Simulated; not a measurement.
# V_F in LiF (Fm-3m), charge −1, part 2 of 2

How does the lattice of LiF (Fm-3m) respond to V_F at charge −1, and which states lie at the filling edge? The model is a cell of 64 host atoms with 1 F taken out.

Plane-wave PAW DFT, PBEsol; relaxation and single points of a defect supercell at fixed charge in a uniform background.

So far: Set-up; Relaxation, PBEsol.

### Step 3. Levels and charges at this geometry

Level of this step: plane-wave PAW DFT, PBEsol; single point of a charged defect supercell on the structure relaxed with PBEsol; PAW set soft_1.

Defect states can disperse in a cell of this size, so the energy is taken again at a 2×2×2 shifted mesh, on the relaxed structure. This run also reports how far each state near the gap is spread.

The sampling is now a 2×2×2 shifted mesh.

File qm1.point/input.yaml:

```yaml
crystal:
  checkpoint: "../qm1.relax.run"
  host: checkpoint
total_charge: -1
basis:
  ecutwfc: 420
  xc_grid: 2
hamiltonian:
  xc: pbesol
  pseudopotentials: { kind: paw, paw: { folder: soft_1 }, xc_functional: pbe }
kpoints:
  mp_grid: { grid: [2, 2, 2], shift: [0.5, 0.5, 0.5] }
scf:
  occupations: { method: fermi_dirac, width: 0.01 }
  max_iter: 60
output:
  forces: true
  eigenvalues: true
  charged_corrections:
    epsilon: 2.09
    static_epsilon: 9.46
    defect_position: [0.25, 0.5, 0.5]
  eigenstates: { localisation: true }
  populations: true
  band_densities: [{ bands: [v1, v1] }, { bands: [c1, c1] }]
  write_density: true
  write_potential: true
  volumetric_format: npy
  elf: true
checkpoint:
  read: "../qm1.relax.run"
  write: "../qm1.point.run"
  compress: false
  write_wavefunctions: false
  write_every: 100000
```

Launch:

```sh
$ dft run input.yaml --threads 4 --pin off --max-ram 7536MiB --backend cpu --events-out ev --progress --plain --runs-dir out
```

Numbers of over 12 decimals in the logs are rounded to 6 here.

What it wrote:

```text
[...]
crystal.checkpoint: the structure is that of <dir>, a `relax` run, at its step 4: its result, under pbesol at a charge of -1 e; 63 atoms read, 0 with a starting moment; crystal.structure_sha256 for this input is
[...]
Crystal: 63 atoms, lattice volume = 514.534 Å³
Basis set: ecut = 420 eV, 10059 PW (Γ), exchange–correlation on 108×108×108 points (8 copies of the dense FFT grid, shifted against one another)
Bands: 220, of which v1, the nominal top of the filled ones, is band 157 counted from 1 (156 counted from 0)
Symmetry: 1 space group operations
[...]
k-points: 4 of 8 (time reversal used)
[...]
Stability of the state it starts from, as read at its close in the unpolarized treatment: not read negative (Ritz values of 1 − χ₀K, real part plus size of imaginary part, from 1.1 to 1.2, by its mixing steps under no symmetry)
[...]
iter 1 solved again at ethr=3.64e-8 eV; its pass at ethr=3.10e-3 eV (dr2=1.14e-4 eV) is discarded
[...]
SCF iter   6: F=-31397.313000 eV  HF=-31397.313000 eV  |F-HF|=2.62e-9  |Δ(HF+E_count)|=   1.32e-8  Δρ=9.71e-7  dr2=7.93e-9  ethr=3.18e-11  ⟨swp⟩=14.0  Hψ=5855  notcnv=0
SCF 1 converged in 6 iterations: F = -31397.313000 eV  dr2 = 7.93e-9
[...]
SCF converged after 6 iterations
Free energy (F): -31397.313000 eV
[...]
Internal energy: -31397.313000 eV  (E = F + TS)
E sigma→0 (E₀):  -31397.313000 eV
Fermi energy:    9.065306 eV
[...]
--- Forces (eV/Å), atoms counted from 1 ---
  atom   1  Li    -0.00032159    -0.00020906     0.00068436
  atom   2  Li    -0.00234294    -0.00112197    -0.00039953
  [... 5 atoms left out ...]
  atom   8  F      0.00308197     0.00408344     0.00419412
  [... 3 atoms left out ...]
  atom  12  Li     0.00096400     0.00828218     0.00226022
  [... 1 atom left out ...]
  atom  14  F      0.00317454     0.00283198     0.00510941
  [... 4 atoms left out ...]
  atom  19  Li     0.00134233     0.00183451     0.00663922
  [... 1 atom left out ...]
  atom  21  F      0.00443081     0.00410737     0.00319116
  [... 3 atoms left out ...]
  atom  25  Li     0.00777853     0.00353743     0.00160566
  [... 1 atom left out ...]
  atom  27  Li    -0.00106182    -0.00225336    -0.00726098
  atom  28  Li    -0.00168647    -0.00792815    -0.00388493
  atom  29  F      0.00441627     0.00058196    -0.00444972
  [... 26 atoms left out ...]
  atom  56  Li    -0.00699044    -0.00224310    -0.00303042
  [... 7 atoms left out ...]
  max |Σ_I F_I| component: 4.49e-5 eV/Å
--- Charged-cell corrections in eV (Makov–Payne, q = -1.000 e, ε = 2.090 of the electrons, 9.460 with the ions) ---
[...]
E_corr1          = +1.219764  (monopole, q²α_M/2εL)
  F Makov-Payne    = n/a  (the rows are of the electrons' constant alone; dft place-levels tells what screens the charge)
[...]
--- Band table (eV) ---
[...]
[... further k-points left out ...]
--- Löwdin populations: 63 sites ---
  site symbol       q [e]
     0     Li      2.2246
     1     Li      2.2264
  [... 5 atoms left out ...]
     7      F      7.7306
  [... 3 atoms left out ...]
    11     Li      2.3966
  [... 1 atom left out ...]
    13      F      7.7305
  [... 4 atoms left out ...]
    18     Li      2.3968
  [... 1 atom left out ...]
    20      F      7.7306
  [... 3 atoms left out ...]
    24     Li      2.3966
  [... 1 atom left out ...]
    26     Li      2.3968
    27     Li      2.3967
    28      F      7.7305
  [... 26 atoms left out ...]
    55     Li      2.3969
  [... 7 atoms left out ...]
  spilling = 0.007111 (of n_electrons = 314.000000)
--- Band densities, each state counted as filled ---
  window                                       electrons  max residual (eV)  cut levels
  bands: [v1, v1]                               2.000000             1.3e-9           0
  bands: [c1, c1]                               2.000000             8.5e-5           0
```

Elapsed: 30 s, on 4 threads of AMD EPYC 7B13 (Zen 3), shared host; peak memory 2.3 GiB; 1.9 min of CPU time.

The column dr2 measures how far the density is from self-consistency, as an energy; F and HF (Harris–Foulkes) agree once it is small.

Under PBEsol at a 2×2×2 shifted mesh the largest force component on this structure is 0.01 eV/Å.

From eigenstates.tsv, first k-point; energies on the run's zero. The participation number counts the atoms that a state is spread over, of 63; bands count from 0.

```
spin  band  energy (eV)  occupation  participation  largest share on  share
both   151        0.644        2.00           25.6               F38   0.08
both   152        0.644        2.00           25.6               F38   0.08
both   153        0.684        2.00           29.0                F7   0.05
both   154        0.737        2.00           26.9               F15   0.08
both   155        0.737        2.00           26.8               F62   0.08
both   156        7.765        2.00            9.3              Li19   0.13
both   157       10.366        0.00           60.0              Li12   0.02
both   158       11.009        0.00           36.2              Li12   0.06
both   159       11.010        0.00           36.2              Li19   0.05
both   160       11.370        0.00           46.5              Li27   0.04
both   161       11.457        0.00           43.3              Li12   0.04
```

Under PBEsol at the first k-point of a 2×2×2 shifted mesh, the highest filled state is spread over 9 of 63 atoms, and the lowest empty one, 2.60 eV above it, is spread over 60 of 63 atoms.

Löwdin populations of the atoms near the centre, and their excess over far atoms of the same element, which can also hold differences between inequivalent host sites (the log counts sites from 0):

```
atom  distance from the centre (Å)  electrons  excess
Li25                          1.93      2.397   0.171
Li19                          1.93      2.397   0.171
Li12                          1.93      2.397   0.171
Li27                          1.93      2.397   0.171
Li56                          1.93      2.397   0.171
Li28                          1.94      2.397   0.171
 F14                          2.91      7.731   0.007
 F21                          2.91      7.731   0.007
```

Smooth density of the highest filled band in the ac plane at fractional y = 0.500, through the centre, with atoms of Li and F within 0.45 Å of it.

Ten steps, logarithmic in the rise over the least value, from '_' (0.00 Å⁻³) to '@' (0.15 Å⁻³), each cell a mean:
```
______________________________..::::________
________________________..______________....
______________________..::....________....::
..______..::::________::--::..______....----
++==____--**++____::++++++::..________..--++
%%++..::::**++::::::####::..____________..==
++::--++********++::==++::________________--
__==**##%%%%%%%%##++::______________________
::++##%%@@@@@@@@%%**==..____________________
::**%%@@@@@@@@@@%%##==--::______________..--
****%%@@@@@@@@@@@@##**##++..____________::**
==**%%@@@@@@@@@@@@##++++==______________..++
::**%%@@@@@@@@@@%%##==..____________________
..++##%%%%@@@@%%##**--______________________
::::++**########**==..::..________________::
%%==::==--++====--::####::________________==
##++____--##**..__::##**==::..________..::++
::::____::==--____..::====::..______....--++
..________..__________..::::..________..::::
______________________......____________....
________________________________....________
______________________________..::::________
```
Columns run along a (8.0 Å), rows up along c (8.0 Å). Atoms in or near the plane, at fractional coordinates: Li at (0.00, 0.00), Li at (0.25, 0.26), F at (0.99, 0.24), F at (0.25, 0.00), Li at (0.01, 0.50), Li at (0.25, 0.74), F at (0.99, 0.76), Li at (0.50, 0.00), Li at (0.75, 0.25), F at (0.51, 0.24), F at (0.75, 0.00), Li at (0.49, 0.50), Li at (0.75, 0.75), F at (0.51, 0.76) and more.

Smooth density of the lowest empty band in the ac plane at fractional y = 0.500, through the centre, with atoms of Li and F within 0.45 Å of it.

Values in units of 1e-2 Å⁻³, 12 rows by 16 columns, each cell a mean:
```
0.3 0.4 0.2 0.7 1.3 0.2 0.4 0.3 0.3 0.2 0.2 0.5 0.8 0.1 0.2 0.2
0.2 0.4 0.6 0.4 0.4 0.5 0.5 0.2 0.1 0.2 0.3 0.2 0.2 0.3 0.3 0.1
1.9 0.2 0.4 0.4 0.5 0.4 0.2 0.9 2.6 0.3 0.2 0.3 0.5 0.2 0.1 1.7
0.6 0.1 0.3 0.4 0.6 0.3 0.2 0.3 0.8 0.2 0.3 0.3 0.3 0.3 0.2 0.6
0.2 0.4 0.5 0.5 0.5 0.5 0.4 0.3 0.3 0.5 0.5 0.2 0.2 0.4 0.6 0.4
0.6 0.4 0.5 0.5 0.4 0.5 0.4 0.5 0.5 0.5 0.2 1.4 2.5 0.2 0.5 0.4
0.4 0.4 0.5 0.5 0.5 0.5 0.5 0.4 0.4 0.5 0.3 0.8 1.4 0.2 0.5 0.4
0.2 0.3 0.5 0.5 0.4 0.5 0.4 0.2 0.2 0.4 0.5 0.3 0.3 0.5 0.5 0.3
1.3 0.1 0.3 0.4 0.6 0.3 0.2 0.6 1.8 0.3 0.2 0.3 0.5 0.2 0.2 1.2
1.2 0.2 0.5 0.4 0.5 0.5 0.3 0.6 1.6 0.2 0.2 0.2 0.3 0.2 0.1 1.1
0.2 0.4 0.5 0.3 0.3 0.4 0.5 0.3 0.1 0.3 0.3 0.2 0.1 0.2 0.3 0.2
0.5 0.3 0.2 1.4 2.5 0.3 0.3 0.3 0.5 0.2 0.1 0.9 1.6 0.2 0.2 0.3
```
Columns run along a (8.0 Å), rows up along c (8.0 Å). Atoms in or near the plane, at fractional coordinates: Li at (0.00, 0.00), Li at (0.25, 0.26), F at (0.99, 0.24), F at (0.25, 0.00), Li at (0.01, 0.50), Li at (0.25, 0.74), F at (0.99, 0.76), Li at (0.50, 0.00), Li at (0.75, 0.25), F at (0.51, 0.24), F at (0.75, 0.00), Li at (0.49, 0.50), Li at (0.75, 0.75), F at (0.51, 0.76) and more.

ELF in the ac plane at fractional y = 0.500, through the centre, with atoms of Li and F within 0.45 Å of it. It is the smooth field of the valence electrons, not physical close to the nuclei.

Ten even steps from '0' (0.20 × 1e-1) to '9' (9.98 × 1e-1), each cell a mean:
```
7206777730572067677305
0003677510000036775100
4300233101443102331024
7730000015777500000267
6750165027767712750477
6750398027767713970476
7730143015777500320277
5311111112454100100035
0015888730000015663000
4117999940330057777302
9517999941893167567406
7317999941671067677304
0017999940000036775100
2113444411232002331013
7520010014677400000157
7740287026777612850377
6750397037757713970476
7740021026777610320377
6510011003666200110146
1001566300111015663001
3005777720230057776202
9316756730794067567407
```
Columns run along a (8.0 Å), rows up along c (8.0 Å). Atoms in or near the plane, at fractional coordinates: Li at (0.00, 0.00), Li at (0.25, 0.26), F at (0.99, 0.24), F at (0.25, 0.00), Li at (0.01, 0.50), Li at (0.25, 0.74), F at (0.99, 0.76), Li at (0.50, 0.00), Li at (0.75, 0.25), F at (0.51, 0.24), F at (0.75, 0.00), Li at (0.49, 0.50), Li at (0.75, 0.75), F at (0.51, 0.76) and more.

### Step 4. What came out

```
charge                                                                 : −1
total moment                                                           : none, the run has no spin polarisation
energy gained in the first finished relaxation of this state as set up : 0.91 eV, from the randomly displaced start
largest displacement from the ideal sites                              : 0.09 Å
atoms nearest to the centre                                            : Li 1.93, Li 1.93, Li 1.93, Li 1.93, Li 1.93, Li 1.94 Å
correction by place-levels, image charge and alignment (PBEsol)        : 0.42 eV
highest filled state at the first k-point                              : spread over 9 of 63 atoms
lowest empty state at the first k-point                                : 2.60 eV above it, spread over 60 of 63 atoms
```

In words: At charge −1 the cell relaxes by 0.91 eV from its start (a figure that depends in part on that start) in its first finished relaxation; after the last one (PBEsol) atoms stand up to 0.09 Å from the ideal sites; at the first k-point the highest filled state is spread over 9 of 63 atoms and the lowest empty one lies 2.60 eV above it. place-levels (PBEsol) holds charge −1 at 0 μB, and puts (0/−1) at 7.42 eV above the valence top, with a gap of 9.06 eV. The energy fell by 0.908 eV from the randomly displaced start; against the sites as typed, F45 ends farthest off, by 0.09 Å, once the mean shift is taken out. Against a neutral run at the same places, place-levels reads the difference in charge as narrow (0.80 Å where it is widest against the cell, wide from 1.39 Å); the carrier so read can be that of either run. What this leaves open: the images are only 8.0 Å apart; PBEsol makes the gap too small and tends to spread out bound carriers.

[Logs are printed without paths, hosts, clocks, repeated set-up lines and the standing remarks that a program may print on its own settings, such as how far it seeks lower states.]

[Hosts, paths, dates, database ids (printed as entryN), source tags and the programs' standing remarks are cut or masked in the printed files.]

[A defect's name tells the site on which it was built; relaxed atoms can leave that site.]

[For some hosts the program warned that the k-mesh of the response run may be too coarse for force constants and the static dielectric constant; such warnings are not shown here.]
